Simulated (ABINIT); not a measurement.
# Beyond one shot: Ba2SrWO6 (R-3), part 3 of 3

Wanted: G0W0 and self-consistent gaps of Ba2SrWO6 (R-3), with the cost of the cycles.

ABINIT 10.8.3; PBEsol and many-body steps on it, plane waves. Known limits of the many-body steps: not at the basis limit; no spin-orbit coupling; coarse k mesh.

So far. Step 10 (evGW, cycle 1): Against G0W0 in ABINIT (2×2×2 mesh, 194 bands, screening to 130.6 eV, Godby-Needs plasmon pole), the gap moves by +0.575 eV. Step 13 (evGW, cycle 2): Against the cycle before, the gap moves by +0.037 eV.

**15. Screening, 2×2×2 mesh, 194 bands, screening to 130.6 eV**

This step: RPA screening on PBEsol from quasiparticle energies, plane waves, norm-conserving pseudopotentials.

run.abi

```
acell 3*1.0 Angstrom
rprim 
  3.108866162398 1.794904715713 4.968253647208
  -3.108866162398 1.794904715713 4.968253647208
  0.000000000000 -3.589809431492 4.968253647184
ntypat 4
znucl 56 38 74 8
natom 10
typat 1 1 2 3 4 4 4 4 4 4
xred 
  0.746828000000 0.746828000000 0.746828000000
  0.253172000000 0.253172000000 0.253172000000
  0.000000000000 0.000000000000 0.000000000000
  0.500000000000 0.500000000000 0.500000000000
  0.782256000000 0.285898000000 0.660721000000
  0.714102000000 0.339279000000 0.217744000000
  0.285898000000 0.660721000000 0.782256000000
  0.660721000000 0.782256000000 0.285898000000
  0.339279000000 0.217744000000 0.714102000000
  0.217744000000 0.714102000000 0.339279000000
pp_dirpath "pseudos"
pseudos "Ba.upf, Sr.upf, W.upf, O.upf"
ecut 36
ngkpt 2 2 2
nshiftk 1
shiftk 0 0 0
kptopt 1
chksymbreak 0
istwfk *1
occopt 1
irdwfk 1
optdriver 3
nband 194
ecuteps 4.8
inclvkb 2
awtr 1
symchi 1
irdqps 1
gwcalctyp 10
nqptdm 3
qptdm 
  0.5000000000 0.0000000000 0.0000000000
  0.5000000000 0.5000000000 0.0000000000
  0.5000000000 0.5000000000 0.5000000000
indata_prefix "in"
outdata_prefix "out"
tmpdata_prefix "tmp"
```

mrgscr.stdin

```
2
merged
q0_SCR
out_SCR
1
```

Launch:

```console
$ OMP_NUM_THREADS=1 mpirun -n 8 abinit run.abi > log; mrgscr < mrgscr.stdin
```

Numbers of over 12 decimals in the logs are rounded to 6 here.

What it wrote:

```text
.Version 10.8.3 of ABINIT. v10.8.2 released Aug 2026.

 Symmetries : space group R-3 (#148); Bravais hR (rhombohedral)
[... echo of the input left out ...]
== DATASET  1 ==================================================================
-   mpi_nproc: 8, omp_nthreads: 1 (-1 if OMP is not activated)

--- !DatasetInfo
iteration_state: {dtset: 1, }
dimensions: {natom: 10, nkpt: 4, mband: 194, nsppol: 1, nspinor: 1, nspden: 1, mpw: 11612, }
cutoff_energies: {ecut:  36.0, pawecutdg:  -1.0, }
[...]
q-point number  1        q = ( 0.500000, 0.000000, 0.000000) [r.l.u.]
--------------------------------------------------------------------------------
[... chi0 elements left out ...]
  Average fulfillment of the sum rule on Im[epsilon] for q-point    2 :     71.01  [%]

--------------------------------------------------------------------------------
  q-point number  2        q = ( 0.500000, 0.500000, 0.000000) [r.l.u.]
--------------------------------------------------------------------------------
[... chi0 elements left out ...]
  Average fulfillment of the sum rule on Im[epsilon] for q-point    3 :     69.98  [%]

 [... 1 further q-points ...]
```

Elapsed: 34 s, on 8 MPI ranks of Arm Neoverse V2, shared host; peak memory 3.7 GiB.

This step gave:

| Item | Value |
| --- | --- |
| plasma frequency | 25.75 eV |
| plane waves in the screening matrix | 543 |

This screening reads the quasiparticle levels of the cycle before.

**16. evGW, cycle 3**

This step: evGW on PBEsol, plane waves, norm-conserving pseudopotentials.

Changes to run.abi since step 15:

```diff
@@ -31,12 +31,10 @@
 irdwfk 1
-optdriver 3
+optdriver 4
 nband 194
-ecuteps 4.8
-inclvkb 2
-awtr 1
-symchi 1
-irdqps 1
 gwcalctyp 10
-nqptdm 3
-qptdm 
+ecutsigx 36
+symsigma 1
+nkptgw 4
+kptgw 
+  0.0000000000 0.0000000000 0.0000000000
   0.5000000000 0.0000000000 0.0000000000
@@ -44,2 +42,11 @@
   0.5000000000 0.5000000000 0.5000000000
+bdgw 
+  23 49
+  23 49
+  23 49
+  23 49
+ecuteps 4.8
+irdscr 1
+ppmodel 1
+irdqps 1
 indata_prefix "in"
```

Launch:

```console
$ OMP_NUM_THREADS=1 mpirun -n 8 abinit run.abi > log
```

What it wrote:

```text
.Version 10.8.3 of ABINIT. v10.8.2 released Aug 2026.

 Symmetries : space group R-3 (#148); Bravais hR (rhombohedral)
[... echo of the input left out ...]
== DATASET  1 ==================================================================
-   mpi_nproc: 8, omp_nthreads: 1 (-1 if OMP is not activated)

--- !DatasetInfo
iteration_state: {dtset: 1, }
dimensions: {natom: 10, nkpt: 4, mband: 194, nsppol: 1, nspinor: 1, nspden: 1, mpw: 11612, }
cutoff_energies: {ecut:  36.0, pawecutdg:  -1.0, }
[...]
.  kptgw no:  2; Maximum DeltaE = (  -0.000   0.004) for band index:  1
.  kptgw no:  3; Maximum DeltaE = (  -0.001   0.001) for band index:  6
.  kptgw no:  4; Maximum DeltaE = (   0.004   0.015) for band index:  1

== END DATASET(S) ==============================================================
================================================================================

 -outvars: echo values of variables after computation  --------
           etotal      0.0000000000E+00
            nband         194
             nkpt           4
          spgroup         148
 [... the other variables as echoed above ...]

 Calculation completed.
```

It took 4.1 min on 8 MPI ranks; peak memory 6.4 GiB.

This step gave:

```
quasiparticle gap on the mesh                         : 5.127 eV
gap of the density functional on the mesh             : 2.840 eV
k of the valence top                                  : 0.5, 0.5, 0
k of the conduction bottom                            : 0.5, 0.5, 0
least direct quasiparticle gap on the computed points : 5.127 eV
```

Against the cycle before, the gap moves by +0.003 eV.

**17. Side by side**

Times are wall times on 8 MPI ranks of Arm Neoverse V2, shared host, good to a factor of about two. A run's time includes the screening step that it read.

```csv
run,mesh,bands,screening cutoff (eV),DFT gap (eV),gap on the mesh (eV),direct (eV),ε∞ used,time
G0W0,2×2×2,194,130.6,2.840,4.512,4.512,4.53,3.8 min
"evGW0, cycle 1",2×2×2,194,130.6,2.840,4.872,4.872,4.53,8.8 min
"evGW0, cycle 2",2×2×2,194,130.6,2.840,4.735,4.735,4.53,8.1 min
"evGW0, cycle 3",2×2×2,194,130.6,2.840,4.739,4.739,4.53,7.4 min
"evGW, cycle 1",2×2×2,194,130.6,2.840,5.087,5.087,3.81,6 min
"evGW, cycle 2",2×2×2,194,130.6,2.840,5.124,5.124,3.72,6.2 min
"evGW, cycle 3",2×2×2,194,130.6,2.840,5.127,5.127,3.71,5.8 min
```

**18. Outcome**

* G0W0: 4.512 eV
* evGW0, cycle 1: 4.872 eV
* evGW0, cycle 2: 4.735 eV
* evGW0, cycle 3: 4.739 eV
* evGW, cycle 1: 5.087 eV
* evGW, cycle 2: 5.124 eV
* evGW, cycle 3: 5.127 eV
* known limits: not at the basis limit; no spin-orbit coupling; coarse k mesh

**Reading.** Only the bands that the input lists are updated; the others, empty or deep, keep the functional's energies or take a rigid shift. The evGW loop starts from the last levels of evGW0, so its cycles and time come on top of those. evGW0 ends at 4.74 eV, +0.23 eV from G0W0, after 3 cycles that took 15 min beside the first screening; the last moved the gap by 0.004 eV. evGW ends at 5.13 eV, +0.61 eV from G0W0, after 3 cycles that took 18 min beside the first screening; the last moved the gap by 0.003 eV. The first cycle of evGW0 takes the full correction, without the factor Z, so it overshoots the one-shot value. Bands and cutoff are finite, so the gap is not at the basis limit. The miss can reach some tenths of an eV and take either sign; the mesh is an error of its own. The 2×2×2 mesh is coarse for this cell, which bears on the long-range parts of exchange and screening. In the updated screening the q = 0 part is built from Kohn-Sham bands under a rigid shift, the other q from the quasiparticle levels. The many-body steps are scalar-relativistic: spin-orbit coupling is not in them.

[Paths, hosts, dates, memory and timing lines, banners, echoed tables and standing remarks are left out of the program output.]

[Logs are printed without paths, hosts, clocks, repeated set-up lines and the standing remarks that a program may print on its own settings, such as how far it seeks lower states.]

[Runs of the session that timed out or met a known fault of the program may be left out.]

[Hosts, paths, dates, database ids (printed as entryN), source tags and the programs' standing remarks are cut or masked in the printed files.]

[G0W0 gaps are taken among the corrected bands and points alone; a level outside them can change the order at an edge.]

[Where the unnamed code stands beside ABINIT at settings called matched, ABINIT's density can come from a denser mesh and the files from another edition; pairs whose starting gaps differed by over 0.03 eV were left out, so agreement reads better than it is.]
